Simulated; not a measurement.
# MnS (Alabandite): which magnetic order is lowest

A self-consistent run ends on one state, which hangs on the start. Several orders of MnS (Alabandite) are therefore started and their energies compared.

Program: an electronic-structure code. Level of theory: PBEsol with U = 4 eV on Mn d; plane-wave spin-polarised DFT, collinear, default PAW files, self-consistent single point. Results are calculated unless marked as measured.

This is a report of a sequence of runs, with most program output left out.

## Step 1: Starting point

Symmetry: Fm-3m, No. 225, cubic system. Conventional cell: a = 5.224 Å, b = 5.224 Å, c = 5.224 Å, α = 90.00°, β = 90.00°, γ = 90.00°. Nearest to Mn lie 6 S at 2.61 Å. Nearest to S lie 6 Mn at 2.61 Å. Farther neighbours and most contacts between anions are not listed.

## Step 2: Start 1: ferro +

A self-consistent run from these starting moments shows which magnetic state they lead to.

All moments start parallel, the simplest order.

The input, input.yaml:

```yaml
crystal:
  lattice:
    - [0.0, 2.6118, 2.6118]
    - [2.6118, 0.0, 2.6118]
    - [2.6118, 2.6118, 0.0]
  atoms:
    - { symbol: Mn, position: [0.0, 0.0, 0.0], spin: 4.5 }
    - { symbol: S, position: [0.5, 0.5, 0.5] }
magnetization:
  spin_polarized: true
kpoints:
  mp_grid: { grid: [10, 10, 10] }
hamiltonian:
  xc: pbesol
  hubbard: { sites: [{ species: Mn, l: d, u_eff: 4.0 }] }
scf:
  occupations: { method: fermi_dirac, width: 0.1 }
checkpoint:
  write: ground.run
  compress: false
  write_wavefunctions: false
  write_every: 100000
output:
  write_density: true
  write_potential: true
  elf: true
  volumetric_format: npy
```

Launch:

```bash
> dft run input.yaml --threads 4 --pin off --max-ram 8192MiB --backend cpu --events-out ev --progress --plain --runs-dir out
```

Wall time 1.9 s (4 threads of Arm Neoverse V1, shared host); peak memory 0.35 GiB.

Site moment by atom:

```
atom  site moment (μB)
 Mn1              4.50
  S2              0.11
```

The run ends ferromagnetic, with moments up to 4.50 μB.

Spin density in the ac plane of the conventional cell at fractional y = 0.000, with atoms of Mn and S within 0.2 Å of it.

Ten even steps from '_' (0.0 e/Å³) to '@' (7.2 e/Å³), each cell a mean:
```
##::____________________..++
..________________________..
____________________________
____________________________
____________________________
____________::--..__________
__________..##@@--__________
__________..++##::__________
____________....____________
____________________________
____________________________
____________________________
--..______________________::
@@--____________________..##
```
Columns run along a (5.2 Å), rows up along c (5.2 Å), edges of the conventional cell, whose origin can differ from the input's. Atoms in or near the plane, at fractional coordinates: Mn at (0.00, 0.00), Mn at (0.50, 0.50), S at (0.50, 0.00), S at (0.00, 0.50).

Valence density in the ac plane of the conventional cell at fractional y = 0.000, with atoms of Mn and S within 0.2 Å of it. It is the smooth field of the valence electrons, not physical close to the nuclei.

Ten steps, logarithmic in the rise over the least value, from '0' (0 e/Å³) to '9' (22 e/Å³), each cell a mean:
```
97312332321158
54101233320025
11000122110001
11000011000001
32100133200122
33211477520133
13311599731232
23211589731233
33200255410123
21100011100012
10000011100001
32001223210013
75201333321147
97312321331159
```
Columns run along a (5.2 Å), rows up along c (5.2 Å), edges of the conventional cell, whose origin can differ from the input's. Atoms in or near the plane, at fractional coordinates: Mn at (0.00, 0.00), Mn at (0.50, 0.50), S at (0.50, 0.00), S at (0.00, 0.50).

ELF in the ac plane of the conventional cell at fractional y = 0.000, with atoms of Mn and S within 0.2 Å of it. It is the smooth field of the valence electrons, not physical close to the nuclei.

Values, 14 rows by 14 columns, each cell a mean:
```
0.78 0.57 0.23 0.31 0.75 0.79 0.43 0.30 0.69 0.83 0.52 0.18 0.42 0.72
0.46 0.30 0.14 0.26 0.64 0.81 0.79 0.78 0.83 0.76 0.42 0.15 0.22 0.42
0.19 0.16 0.13 0.16 0.40 0.64 0.75 0.77 0.71 0.52 0.23 0.12 0.15 0.18
0.54 0.48 0.33 0.16 0.16 0.26 0.31 0.32 0.29 0.20 0.13 0.23 0.42 0.52
0.83 0.80 0.65 0.33 0.13 0.14 0.23 0.26 0.19 0.12 0.20 0.52 0.76 0.83
0.60 0.78 0.80 0.48 0.16 0.30 0.57 0.63 0.44 0.19 0.29 0.71 0.83 0.69
0.13 0.60 0.83 0.54 0.19 0.46 0.78 0.85 0.63 0.26 0.32 0.77 0.78 0.30
0.30 0.69 0.83 0.52 0.18 0.42 0.72 0.78 0.57 0.23 0.31 0.75 0.79 0.43
0.78 0.83 0.76 0.42 0.15 0.22 0.42 0.46 0.30 0.14 0.26 0.64 0.81 0.79
0.77 0.71 0.52 0.23 0.12 0.15 0.18 0.19 0.16 0.13 0.16 0.40 0.64 0.75
0.32 0.29 0.20 0.13 0.23 0.42 0.52 0.54 0.48 0.33 0.16 0.16 0.26 0.31
0.26 0.19 0.12 0.20 0.52 0.76 0.83 0.83 0.80 0.65 0.33 0.13 0.14 0.23
0.63 0.44 0.19 0.29 0.71 0.83 0.69 0.60 0.78 0.80 0.48 0.16 0.30 0.57
0.85 0.63 0.26 0.32 0.77 0.78 0.30 0.13 0.60 0.83 0.54 0.19 0.46 0.78
```
Columns run along a (5.2 Å), rows up along c (5.2 Å), edges of the conventional cell, whose origin can differ from the input's. Atoms in or near the plane, at fractional coordinates: Mn at (0.00, 0.00), Mn at (0.50, 0.50), S at (0.50, 0.00), S at (0.00, 0.50).

## Step 3: Order 2, typed as antiferro q=(0,1/2,1/2) +−

Wavevectors q are in fractions of the reciprocal vectors of the first cell as typed.

Now an order with opposed moments, at the same cutoff and smearing.

The shells start from the occupation matrices of the lowest run so far, in the hope that the orders share one orbital state.

The cell is doubled to 4 atoms to hold this order.

The input, input.yaml:

```yaml
crystal:
  lattice:
    - [0.0, 2.6118, 2.6118]
    - [5.2236, 0.0, 5.2236]
    - [5.2236, 2.6118, 2.6118]
  atoms:
    - { symbol: Mn, position: [0.0, 0.0, 0.0], spin: 4.5 }
    - { symbol: Mn, position: [0.0, 0.5, 0.0], spin: -4.5 }
    - { symbol: S, position: [0.5, 0.0, 0.5] }
    - { symbol: S, position: [0.5, 0.5, 0.5] }
magnetization:
  spin_polarized: true
kpoints:
  mp_grid: { grid: [10, 5, 10] }
hamiltonian:
  xc: pbesol
  hubbard:
    occupation_matrices:
      a0_more:
        matrix:
          - [0.9915, 0.0, 0.0, 0.0, 0.0]
          - [0.0, 0.9978, 0.0, 0.0, 0.0]
          - [0.0, 0.0, 0.9978, 0.0, 0.0]
          - [0.0, 0.0, 0.0, 0.9915, 0.0]
          - [0.0, 0.0, 0.0, 0.0, 0.9978]
      a0_less:
        matrix:
          - [0.1018, 0.0, 0.0, 0.0, 0.0]
          - [0.0, 0.0242, 0.0, 0.0, 0.0]
          - [0.0, 0.0, 0.0242, 0.0, 0.0]
          - [0.0, 0.0, 0.0, 0.1018, 0.0]
          - [0.0, 0.0, 0.0, 0.0, 0.0242]
    sites:
      - { site: 0, l: d, u_eff: 4.0, starting_ns: [{ spin: up, occupation_matrix: a0_more }, { spin: down, occupation_matrix: a0_less }] }
      - { site: 1, l: d, u_eff: 4.0, starting_ns: [{ spin: up, occupation_matrix: a0_less }, { spin: down, occupation_matrix: a0_more }] }
scf:
  occupations: { method: fermi_dirac, width: 0.1 }
  lower_state_search: "off"
checkpoint:
  write: ground.run
  compress: false
  write_wavefunctions: false
  write_every: 100000
```

It took 3 s on 4 threads; peak memory 0.55 GiB.

Site moment by atom:

```
atom  site moment (μB)
 Mn1              4.48
 Mn2             -4.48
  S3             -0.04
  S4              0.04
```

The run ends antiferromagnetic, with moments up to 4.48 μB, 8.09 meV an atom below the first run in free energy.

## Step 4: Run 3 (antiferro q=(0,0,1/2) +−)

The shells start from the occupation matrices of the lowest run so far, in the hope that the orders share one orbital state.

This order needs a doubled cell of 4 atoms.

This run holds the same structure in another cell (b 7.387 → 3.694 Å, c 6.398 → 7.387 Å, α 30.0 → 60.0°, β 54.7 → 60.0°).

The input, input.yaml:

```yaml
crystal:
  lattice:
    - [0.0, 2.6118, 2.6118]
    - [2.6118, 0.0, 2.6118]
    - [5.2236, 5.2236, 0.0]
  atoms:
    - { symbol: Mn, position: [0.0, 0.0, 0.0], spin: 4.5 }
    - { symbol: Mn, position: [0.0, 0.0, 0.5], spin: -4.5 }
    - { symbol: S, position: [0.5, 0.5, 0.25] }
    - { symbol: S, position: [0.5, 0.5, 0.75] }
magnetization:
  spin_polarized: true
kpoints:
  mp_grid: { grid: [10, 10, 5] }
hamiltonian:
  xc: pbesol
  hubbard:
    occupation_matrices:
      a0_more:
        matrix:
          - [0.991, 0.0, 0.0, 0.0001, 0.0]
          - [0.0, 0.9967, 0.0, 0.0, 0.0]
          - [0.0, 0.0, 0.9976, 0.0, 0.0]
          - [0.0001, 0.0, 0.0, 0.9909, 0.0]
          - [0.0, 0.0, 0.0, 0.0, 0.9967]
      a0_less:
        matrix:
          - [0.1043, 0.0, 0.0, 0.0013, 0.0]
          - [0.0, 0.0266, 0.0, 0.0, 0.0]
          - [0.0, 0.0, 0.0249, 0.0, 0.0]
          - [0.0013, 0.0, 0.0, 0.1028, 0.0]
          - [0.0, 0.0, 0.0, 0.0, 0.0266]
    sites:
      - { site: 0, l: d, u_eff: 4.0, starting_ns: [{ spin: up, occupation_matrix: a0_more }, { spin: down, occupation_matrix: a0_less }] }
      - { site: 1, l: d, u_eff: 4.0, starting_ns: [{ spin: up, occupation_matrix: a0_less }, { spin: down, occupation_matrix: a0_more }] }
scf:
  occupations: { method: fermi_dirac, width: 0.1 }
  lower_state_search: "off"
checkpoint:
  write: ground.run
  compress: false
  write_wavefunctions: false
  write_every: 100000
```

It took 10 s on 4 threads; peak memory 1 GiB.

Site moment by atom:

```
atom  site moment (μB)
 Mn1              4.42
 Mn2             -4.42
  S3              0.00
  S4              0.00
```

The run ends antiferromagnetic, with moments up to 4.42 μB, 25.0 meV an atom below the first run in free energy.

## Step 5: Order 4, typed as antiferro q=(0,1/2,1/2) +−

An open shell under U can end in several orbital states, so this order is run again from the occupation matrices of the lowest run so far.

The input, input.yaml:

```yaml
crystal:
  lattice:
    - [0.0, 2.6118, 2.6118]
    - [5.2236, 0.0, 5.2236]
    - [5.2236, 2.6118, 2.6118]
  atoms:
    - { symbol: Mn, position: [0.0, 0.0, 0.0], spin: 4.5 }
    - { symbol: Mn, position: [0.0, 0.5, 0.0], spin: -4.5 }
    - { symbol: S, position: [0.5, 0.0, 0.5] }
    - { symbol: S, position: [0.5, 0.5, 0.5] }
magnetization:
  spin_polarized: true
kpoints:
  mp_grid: { grid: [10, 5, 10] }
hamiltonian:
  xc: pbesol
  hubbard:
    occupation_matrices:
      a0_more:
        matrix:
          - [0.99, 0.0002, 0.0002, 0.0, -0.0004]
          - [0.0002, 0.9969, 0.0, 0.0003, 0.0]
          - [0.0002, 0.0, 0.9969, -0.0003, 0.0]
          - [0.0, 0.0003, -0.0003, 0.99, 0.0]
          - [-0.0004, 0.0, 0.0, 0.0, 0.9969]
      a0_less:
        matrix:
          - [0.1193, -0.0006, -0.0006, 0.0, 0.0011]
          - [-0.0006, 0.0257, 0.0, -0.001, 0.0]
          - [-0.0006, 0.0, 0.0257, 0.001, 0.0]
          - [0.0, -0.001, 0.001, 0.1193, 0.0]
          - [0.0011, 0.0, 0.0, 0.0, 0.0257]
    sites:
      - { site: 0, l: d, u_eff: 4.0, starting_ns: [{ spin: up, occupation_matrix: a0_more }, { spin: down, occupation_matrix: a0_less }] }
      - { site: 1, l: d, u_eff: 4.0, starting_ns: [{ spin: up, occupation_matrix: a0_less }, { spin: down, occupation_matrix: a0_more }] }
scf:
  occupations: { method: fermi_dirac, width: 0.1 }
  lower_state_search: "off"
checkpoint:
  write: ground.run
  compress: false
  write_wavefunctions: false
  write_every: 100000
```

Wall time 10 s (4 threads); peak memory 1 GiB.

The run ends antiferromagnetic, with moments up to 4.48 μB, 8.09 meV an atom below the first run in free energy.

It ends on the same state as the earlier run of this order.

## Step 6: Start 5: ferro +

An open shell under U can end in several orbital states, so this order is run again from the occupation matrices of the lowest run so far.

input.yaml, as its differences from that of step 5:

```diff
@@ -3,8 +3,6 @@
     - [0.0, 2.6118, 2.6118]
-    - [5.2236, 0.0, 5.2236]
-    - [5.2236, 2.6118, 2.6118]
+    - [2.6118, 0.0, 2.6118]
+    - [2.6118, 2.6118, 0.0]
   atoms:
     - { symbol: Mn, position: [0.0, 0.0, 0.0], spin: 4.5 }
-    - { symbol: Mn, position: [0.0, 0.5, 0.0], spin: -4.5 }
-    - { symbol: S, position: [0.5, 0.0, 0.5] }
     - { symbol: S, position: [0.5, 0.5, 0.5] }
@@ -13,3 +11,3 @@
 kpoints:
-  mp_grid: { grid: [10, 5, 10] }
+  mp_grid: { grid: [10, 10, 10] }
 hamiltonian:
@@ -34,3 +32,2 @@
       - { site: 0, l: d, u_eff: 4.0, starting_ns: [{ spin: up, occupation_matrix: a0_more }, { spin: down, occupation_matrix: a0_less }] }
-      - { site: 1, l: d, u_eff: 4.0, starting_ns: [{ spin: up, occupation_matrix: a0_less }, { spin: down, occupation_matrix: a0_more }] }
 scf:
```

It took 6.2 s on 4 threads; peak memory 0.56 GiB.

The run ends ferromagnetic, with moments up to 4.50 μB.

It ends on the same state as the earlier run of this order.

## Step 7: Energies of the orders

Lowest of the starts tried; no proof of the ground state. Ranking, by row:

```
               typed order        final state  order kept  energy over the lowest (meV an atom)  energy (meV a magnetic atom)  largest moment (μB)  net moment (μB a cell)  atoms
  antiferro q=(0,0,1/2) +-  antiferromagnetic         yes                                     0                             0                4.417                       0      4
antiferro q=(0,1/2,1/2) +-  antiferromagnetic         yes                                 16.91                         33.81                4.476                       0      4
                   ferro +      ferromagnetic         yes                                    25                         49.99                4.498                       5      2
```

## Step 8: Check by the couplings

Couplings from a run on the lowest state (constrained moments), the nearest shells, then any above a tenth of the largest J:

```
 pair  distance (Å)  mean J (meV)  range within the shell (meV)
Mn–Mn          3.69        -0.563                         0.049
Mn–Mn          5.22         -2.35                             0
Mn–Mn          6.40        -0.100                         0.020
Mn–Mn          7.39        -0.241                         0.016
Mn–Mn          8.26       -0.0816                             0
Mn–Mn          9.05       -0.0228                             0
Mn–Mn          9.77        5.4e-4                             0
Mn–Mn         10.45        0.0170                             0
```

With E = −Σ J e·e over ordered pairs, summed pair by pair out to 11.08 Å, the orders cost (meV a magnetic atom):

```
               typed order  self-consistent  from the couplings
  antiferro q=(0,0,1/2) +-              0.0                 0.0
antiferro q=(0,1/2,1/2) +-             33.8                24.8
                   ferro +             50.0                39.8
```

## Step 9: Summary of results

```yaml
lowest_state_found: antiferromagnetic (typed antiferro q=(0,0,1/2) +−)
largest_site_moment_in_that_state: 4.42 μB
net_moment_a_cell_in_that_state: 0 μB
next_state: antiferromagnetic, 33.8 meV a magnetic atom higher
```

In words: Of the runs that finished, the antiferromagnetic state from the start «antiferro q=(0,0,1/2) +−» lies lowest, with moments up to 4.42 μB, 34 meV a magnetic atom below the next, another antiferromagnetic state. The moments on Mn change by no more than 2 % between the orders, so they keep their size. The couplings rank the orders as the self-consistent runs do; the largest miss is 10.2 meV, on an order at 50.0 meV.

To bear in mind: Only 3 distinct collinear end states were compared; further patterns, canted and longer-period orders are not in the ranking. The cell is a database entry; whether it is the phase that this substance takes at low temperature was not checked, so the results belong to this structure alone. The program's own search for lower states was off in the run that this rests on.

[Logs and program files are shortened in this print: banners, set-up blocks, solver, clock and traceback lines can be left out without a mark of their own.]

[Logs are printed without paths, hosts, clocks, repeated set-up lines and the standing remarks that a program may print on its own settings, such as how far it seeks lower states.]

[Hosts, paths, dates, database ids (printed as entryN), source tags and the programs' standing remarks are cut or masked in the printed files.]

[Where a cell is said to come from a database of computed structures, the database is the Materials Project.]
